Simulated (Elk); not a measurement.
# Collinear magnetic orders of CaMnBi2 with Elk

A self-consistent run ends on one state, which hangs on the start. Several orders of CaMnBi2 are started in Elk and their energies compared.

Program: Elk 11.2.3 (patched build). Level of theory: PBE; all-electron APW+lo, Dirac cores, scalar-relativistic bands. Results are calculated unless marked as measured.

### 1. The starting structure

The structure is tetragonal, space group P4/nmm (No. 129). Conventional cell: a = 4.500 Å, b = 4.500 Å, c = 11.080 Å, α = 90.00°, β = 90.00°, γ = 90.00°. Nearest to Ca lie 8 Bi at 3.35 to 3.43 Å. Nearest to Mn lie 4 Bi at 2.87 Å and 4 Mn at 3.18 Å. Nearest to Bi lie 4 Bi at 3.18 Å and 4 Ca at 3.35 Å. Nearest to Bi lie 4 Mn at 2.87 Å and 4 Ca at 3.43 Å. Farther neighbours are not listed.

Structure file:

```cif
data_structure
_symmetry_space_group_name_H-M 'P4/nmm:1'
_symmetry_Int_Tables_number 129
_cell_length_a 4.5000
_cell_length_b 4.5000
_cell_length_c 11.0800
_cell_angle_alpha 90.000
_cell_angle_beta 90.000
_cell_angle_gamma 90.000
_cell_volume 224.37
loop_
_atom_site_label
_atom_site_type_symbol
_atom_site_symmetry_multiplicity
_atom_site_Wyckoff_symbol
_atom_site_fract_x
_atom_site_fract_y
_atom_site_fract_z
_atom_site_occupancy
Ca1 Ca 2 c 0.00000 0.50000 0.72400 1
Mn1 Mn 2 a 0.00000 0.00000 0.00000 1
Bi1 Bi 2 b 0.00000 0.00000 0.50000 1
Bi2 Bi 2 c 0.00000 0.50000 0.16150 1
```

### 2. Run 1 (ferro ++)

The parallel start comes first: it fits the smallest cell, keeps the most symmetry and shows whether parallel moments form.

Moments are seeded by fields in the spheres (the last three columns under atoms), set against the wanted direction and reduced each loop.

The input, elk.in:

```
tasks
  0

xctype
  20

rgkmax
  7.0

nempty
  8

swidth
  0.001837

reducebf
  0.5

epsengy
  1e-05

maxscl
  100

lmaxi
  3

spinpol
  .true.

sppath
  './'

avec
  8.50376756082 0.00000000000 0.00000000000
  0.00000000000 8.50376756082 0.00000000000
  0.00000000000 0.00000000000 20.93816546085

atoms
  3
  'Ca.in'
  2
  0.0000000000 0.5000000000 0.7240000000   0.000000 0.000000 0.000000
  0.5000000000 0.0000000000 0.2760000000   0.000000 0.000000 0.000000
  'Mn.in'
  2
  0.0000000000 0.0000000000 0.0000000000   0.000000 0.000000 -0.175000
  0.5000000000 0.5000000000 0.0000000000   0.000000 0.000000 -0.175000
  'Bi.in'
  4
  0.0000000000 0.0000000000 0.5000000000   0.000000 0.000000 0.000000
  0.5000000000 0.5000000000 0.5000000000   0.000000 0.000000 0.000000
  0.0000000000 0.5000000000 0.1615000000   0.000000 0.000000 0.000000
  0.5000000000 0.0000000000 0.8385000000   0.000000 0.000000 0.000000

ngridk
  8 8 4
```

Run with:

```sh
$ OMP_NUM_THREADS=4 elk
```

Numbers of over 12 decimals in the logs are rounded to 6 here.

What it wrote:

```text
Warning(init1): few empty states an atom for a second variation :    8.000000000
 they are its basis, with spin, DFT+U, afieldc (12 by default), in Hartree-Fock and RDMFT; 30 and more for pressures
Warning(gndstate): the lowest level lies among the core levels :   -2.779528331      -2.892710482
 is it the species file's wish, or a core state in the basis a second time?
Warning(gndstate): core states of species 3 leak from the muffin-tin :   0.6868723516E-03

--- INFO.OUT ---
┌─────────────────────────┐
│ Elk code version 11.2.3 │
└─────────────────────────┘

All units are atomic (Hartree, Bohr, etc.)

┌─────────────────────────────────────────────────┐
│ Ground-state run starting from atomic densities │
└─────────────────────────────────────────────────┘

Lattice vectors :
   8.503767561       0.000000000       0.000000000
   0.000000000       8.503767561       0.000000000
   0.000000000       0.000000000       20.93816546

Reciprocal lattice vectors :
  0.7388707725       0.000000000       0.000000000
   0.000000000      0.7388707725       0.000000000
   0.000000000       0.000000000      0.3000828950

Unit cell volume      :    1514.123811
Brillouin zone volume :   0.1638242604

Muffin-tin inner radius fraction :   0.1000000000E-01

Nuclei treated as point charges

Species : 1 (Ca)
 parameters loaded from : Ca.in
 name : calcium
 nuclear charge    :   -20.00000000
 electronic charge :    20.00000000
 atomic mass :    73057.72475
 muffin-tin radius :    2.400000000
 number of radial points in muffin-tin :    993
 inner part over the whole radius :   0.9970789793E-02
 number on inner part of muffin-tin    :    698
 approximate nuclear radius :   0.6614485811E-04
 number of mesh points to nuclear radius :    321
 atomic positions (lattice), magnetic fields (Cartesian) :
  1 :   0.25000000  0.25000000  0.22400000    0.00000000  0.00000000  0.00000000
  2 :  -0.25000000 -0.25000000 -0.22400000    0.00000000  0.00000000  0.00000000

Species : 2 (Mn)
 parameters loaded from : Mn.in
 name : manganese
 nuclear charge    :   -25.00000000
 electronic charge :    25.00000000
 atomic mass :    100145.9370
 muffin-tin radius :    2.400000000
 number of radial points in muffin-tin :    993
 inner part over the whole radius :   0.9953723401E-02
 number on inner part of muffin-tin    :    700
 approximate nuclear radius :   0.7074591925E-04
 number of mesh points to nuclear radius :    330
 atomic positions (lattice), magnetic fields (Cartesian) :
  1 :   0.25000000 -0.25000000  0.50000000    0.00000000  0.00000000 -0.17500000
  2 :  -0.25000000  0.25000000  0.50000000    0.00000000  0.00000000 -0.17500000

Species : 3 (Bi)
 parameters loaded from : Bi.in
 name : bismuth
 nuclear charge    :   -83.00000000
 electronic charge :    83.00000000
 atomic mass :    380947.9285
 muffin-tin radius :    2.800000000
 number of radial points in muffin-tin :   1393
 inner part over the whole radius :   0.9976520004E-02
 number on inner part of muffin-tin    :   1001
 approximate nuclear radius :   0.1052171418E-03
 number of mesh points to nuclear radius :    526
 atomic positions (lattice), magnetic fields (Cartesian) :
  1 :   0.25000000 -0.25000000  0.00000000    0.00000000  0.00000000  0.00000000
  2 :  -0.25000000  0.25000000  0.00000000    0.00000000  0.00000000  0.00000000
  3 :   0.25000000  0.25000000 -0.33850000    0.00000000  0.00000000  0.00000000
  4 :  -0.25000000 -0.25000000  0.33850000    0.00000000  0.00000000  0.00000000

Total number of atoms per unit cell :    8
Total muffin-tin volume :    599.4326335
 ratio of muffin-tin to unit cell volume :   0.3958940671

Spin treatment :
 spin-polarised
 global magnetic field (Cartesian) :    0.000000000       0.000000000       0.000000000
 collinear magnetisation in z-direction

Number of Bravais lattice symmetries :   16
Number of crystal symmetries         :   16
Crystal has inversion symmetry
Real symmetric eigensolver will be used

k-point grid :      8     8     4
k-point offset :    0.000000000       0.000000000       0.000000000
k-point set is reduced with full crystal symmetry group
Total number of k-points :       45

Muffin-tin radius times maximum |G+k| :    7.000000000
 using average radius
Maximum |G+k| for APW functions       :    2.692307692
Maximum (1/2)|G+k|²                   :    3.624260355
Maximum |G| for potential and density :    12.00000000
Constant for pseudocharge density :    8
 order of it for each species :   15  15  15
 order of it for pair densities of each species (exact exchange by exxq0 0: 15) :    8   8  11
Radial integration step length :    1

G-vector grid sizes :     35    35    80
Number of G-vectors :    44075

Maximum angular momentum used for
 APW functions            :    8
 outer part of muffin-tin :    6
 inner part of muffin-tin :    3

Total nuclear charge    :   -422.0000000
Total core charge       :    312.0000000
Total valence charge    :    110.0000000
Total excess charge     :    0.000000000
Total electronic charge :    422.0000000

Effective Wigner radius, rₛ :   0.9497007397

Number of empty states         :     64
Total number of valence states :    240
Total number of core states    :    312

Third-order local-orbitals added for an l without core states : T
Total number of local-orbitals :    122

Exchange-correlation functional :     20     0     0
 Perdew-Burke-Ernzerhof, Phys. Rev. Lett. 77, 3865 (1996)
 gradient requirement :    1
 generalised gradient approximation (GGA)

Smearing type :    3
 Fermi-Dirac
Smearing width :   0.1837000000E-02
Effective electronic temperature (K) :    580.0787206

Mixing type :    3
 Broyden mixing, J. Phys. A: Math. Gen. 17, L317 (1984)

Kohn-Sham potential initialised from atomic data

┌──────────────────────────────┐
│ Self-consistent loop started │
└──────────────────────────────┘

┌─────────────────┐
│ Loop number : 1 │
└─────────────────┘

Energies :
 Fermi                       :     0.80756947062173E-01
 sum of occupied eigenvalues :     -55683.030019842
 electron kinetic            :      104709.55723195
 core electron kinetic       :      103784.91782435
 Coulomb                     :     -192940.94568493
 Coulomb potential           :     -158052.13200801
 nuclear-nuclear             :     -6392.5709091190
 electron-nuclear            :     -215151.76269590
 Hartree                     :      28603.387920089
 Madelung                    :     -113914.87968093
 xc potential                :     -2340.2289947805
 xc effective B-field        :    -0.212775
 external B-field            :      0.000000
 exchange                    :     -1748.8963153196
 correlation                 :     -24.394949233225
[...]
(external B-field energy excluded from total)

Density of states at Fermi energy :    254.4193296
 (states/Hartree/unit cell)

Estimated indirect band gap :   0.3477801207E-03
 from k-point 37 to k-point 10
Estimated direct band gap   :   0.1431196816E-02
 at k-point 37

Charges :
 core                        :    312.0000000
 valence                     :    110.0000000
 interstitial                :    12.49269620
 muffin-tins (core leakage)
  species : 1 (Ca)
   atom 1                    :    18.12523468     ( -0.1990178014E-06)
   atom 2                    :    18.12523468     ( -0.1990178014E-06)
  species : 2 (Mn)
   atom 1                    :    24.51642270     ( -0.2246773327E-06)
   atom 2                    :    24.51642270     ( -0.2246773327E-06)
  species : 3 (Bi)
   atom 1                    :    81.00902500     (  0.7078751978E-03)
   atom 2                    :    81.00902500     (  0.7078751978E-03)
   atom 3                    :    81.10296952     (  0.7149090086E-03)
   atom 4                    :    81.10296952     (  0.7149090086E-03)
 total in muffin-tins        :    409.5073038
 total calculated charge     :    421.9963488
 total charge                :    422.0000000
 error                       :   0.3651202601E-02

Moments :
 interstitial                :   0.1391089541E-01
 muffin-tins
  species : 1 (Ca)
   atom 1                    :  -0.8709604534E-02
   atom 2                    :  -0.8709604534E-02
  species : 2 (Mn)
   atom 1                    :    2.655811240
   atom 2                    :    2.655811240
  species : 3 (Bi)
   atom 1                    :  -0.1932453463E-01
   atom 2                    :  -0.1932453463E-01
   atom 3                    :  -0.8052151505E-01
   atom 4                    :  -0.8052151505E-01
 total in muffin-tins        :    5.094511171
 total moment                :    5.108422067

RMS change in Kohn-Sham potential (target) :    2.999967426     (  0.1000000000E-05)
Absolute change in total energy (target)   :   0.5972086703     (  0.1000000000E-04)

[... loops 3 to 25 left out ...]

┌──────────────────┐
│ Loop number : 26 │
└──────────────────┘

Energies :
 Fermi                       :     0.211198
 sum of occupied eigenvalues :     -55644.431880976
 electron kinetic            :      104702.96678228
 core electron kinetic       :      103782.32522219
 Coulomb                     :     -192935.26270899
 Coulomb potential           :     -158030.14926538
 nuclear-nuclear             :     -6392.5709091190
 electron-nuclear            :     -215160.99686986
 Hartree                     :      28618.305069994
 Madelung                    :     -113920.18807630
 xc potential                :     -2316.6974920421
 xc effective B-field        :    -0.551906
 external B-field            :      0.000000
 exchange                    :     -1747.6970404203
 correlation                 :     -24.362690496135
 electron entropic           :    -0.18127407345651E-02
 total energy                :     -90004.357470360
 (external B-field energy excluded from total)

Density of states at Fermi energy :    162.0036243
 (states/Hartree/unit cell)

Estimated indirect band gap :   0.3199939876E-03
 from k-point 3 to k-point 18
Estimated direct band gap   :   0.1152011364E-02
 at k-point 33

Charges :
 core                        :    312.0000000
 valence                     :    110.0000000
 interstitial                :    13.13947481
 muffin-tins (core leakage)
  species : 1 (Ca)
   atom 1                    :    18.13912890     ( -0.1988370997E-06)
   atom 2                    :    18.13912890     ( -0.1988370997E-06)
  species : 2 (Mn)
   atom 1                    :    23.54513854     ( -0.2246773150E-06)
   atom 2                    :    23.54513854     ( -0.2246773150E-06)
  species : 3 (Bi)
   atom 1                    :    81.32823468     (  0.6832327404E-03)
   atom 2                    :    81.32823468     (  0.6832327404E-03)
   atom 3                    :    81.41776048     (  0.6868723534E-03)
   atom 4                    :    81.41776048     (  0.6868723534E-03)
 total in muffin-tins        :    408.8605252
 total calculated charge     :    421.9965436
 total charge                :    422.0000000
 error                       :   0.3456366955E-02

Moments :
 interstitial                :   0.5385601642
 muffin-tins
  species : 1 (Ca)
   atom 1                    :   0.1284086256E-02
   atom 2                    :   0.1284086256E-02
  species : 2 (Mn)
   atom 1                    :    3.858619139
   atom 2                    :    3.858619139
  species : 3 (Bi)
   atom 1                    :  -0.2305656104E-01
   atom 2                    :  -0.2305656104E-01
   atom 3                    :  -0.6021410930E-01
   atom 4                    :  -0.6021410930E-01
 total in muffin-tins        :    7.553265110
 total moment                :    8.091825274

RMS change in Kohn-Sham potential (target) :   0.2663820566E-07 (  0.1000000000E-05)
Absolute change in total energy (target)   :   0.1968481229E-05 (  0.1000000000E-04)

Convergence targets achieved

┌──────────────────┐
│ Loop number : 27 │
└──────────────────┘

Energies :
 Fermi                       :     0.211198
 sum of occupied eigenvalues :     -55644.431885671
 electron kinetic            :      104702.96677867
 core electron kinetic       :      103782.32521953
 Coulomb                     :     -192935.26270850
 Coulomb potential           :     -158030.14926706
 nuclear-nuclear             :     -6392.5709091190
 electron-nuclear            :     -215160.99686728
 Hartree                     :      28618.305067904
 Madelung                    :     -113920.18807497
 xc potential                :     -2316.6974915877
 xc effective B-field        :    -0.551906
 external B-field            :      0.000000
 exchange                    :     -1747.6970402606
 correlation                 :     -24.362690507609
 electron entropic           :    -0.18127413585960E-02
 total energy                :     -90004.357473342
 (external B-field energy excluded from total)

Density of states at Fermi energy :    162.0036336
 (states/Hartree/unit cell)

Estimated indirect band gap :   0.3199899872E-03
 from k-point 3 to k-point 18
Estimated direct band gap   :   0.1152019193E-02
 at k-point 33

Charges :
 core                        :    312.0000000
 valence                     :    110.0000000
 interstitial                :    13.13947489
 muffin-tins (core leakage)
  species : 1 (Ca)
   atom 1                    :    18.13912890     ( -0.1988373608E-06)
   atom 2                    :    18.13912890     ( -0.1988373608E-06)
  species : 2 (Mn)
   atom 1                    :    23.54513851     ( -0.2246774891E-06)
   atom 2                    :    23.54513851     ( -0.2246774891E-06)
  species : 3 (Bi)
   atom 1                    :    81.32823465     (  0.6832327373E-03)
   atom 2                    :    81.32823465     (  0.6832327373E-03)
   atom 3                    :    81.41776049     (  0.6868723516E-03)
   atom 4                    :    81.41776049     (  0.6868723516E-03)
 total in muffin-tins        :    408.8605251
 total calculated charge     :    421.9965436
 total charge                :    422.0000000
 error                       :   0.3456366777E-02

Moments :
 interstitial                :   0.5385587945
 muffin-tins
  species : 1 (Ca)
   atom 1                    :   0.1284014257E-02
   atom 2                    :   0.1284014257E-02
  species : 2 (Mn)
   atom 1                    :    3.858618679
   atom 2                    :    3.858618679
  species : 3 (Bi)
   atom 1                    :  -0.2305666014E-01
   atom 2                    :  -0.2305666014E-01
   atom 3                    :  -0.6021415281E-01
   atom 4                    :  -0.6021415281E-01
 total in muffin-tins        :    7.553263760
 total moment                :    8.091822554

┌──────────────────────────────┐
│ Self-consistent loop stopped │
└──────────────────────────────┘

Warning : the lowest level lies among the core levels :   -2.779528331      -2.892710482

Warning : core states of species 3 leak from the muffin-tin :   0.6868723516E-03

Wrote STATE.OUT
```

The job ended after 21 min (4 threads of Arm Neoverse V2, shared host; peak memory 0.82 GiB; 79 min of CPU time).

Spin moment in the muffin-tin sphere by atom:

```csv
atom,spin moment in the muffin-tin sphere (μB)
Ca1,0.00
Ca2,0.00
Mn3,3.86
Mn4,3.86
Bi5,-0.02
Bi6,-0.02
Bi7,-0.06
Bi8,-0.06
```

Numbers from this step:

| Quantity | Value |
| --- | --- |
| density of states at the Fermi level | 5.954 states/eV/cell |
| moment between the spheres | 0.5386 μB |
| magnetization | 8.092 μB |
| final state | ferromagnetic |

After 27 cycles the largest moment stands at 3.86 μB.

(Continued in part 2 of 2.)

[Logs and program files are shortened in this print: banners, set-up blocks, solver, clock and traceback lines can be left out without a mark of their own.]

[Logs are printed without paths, hosts, clocks, repeated set-up lines and the standing remarks that a program may print on its own settings, such as how far it seeks lower states.]

[Hosts, paths, dates, database ids (printed as entryN), source tags and the programs' standing remarks are cut or masked in the printed files.]

[Where a cell is said to come from a database of computed structures, the database is the Materials Project.]
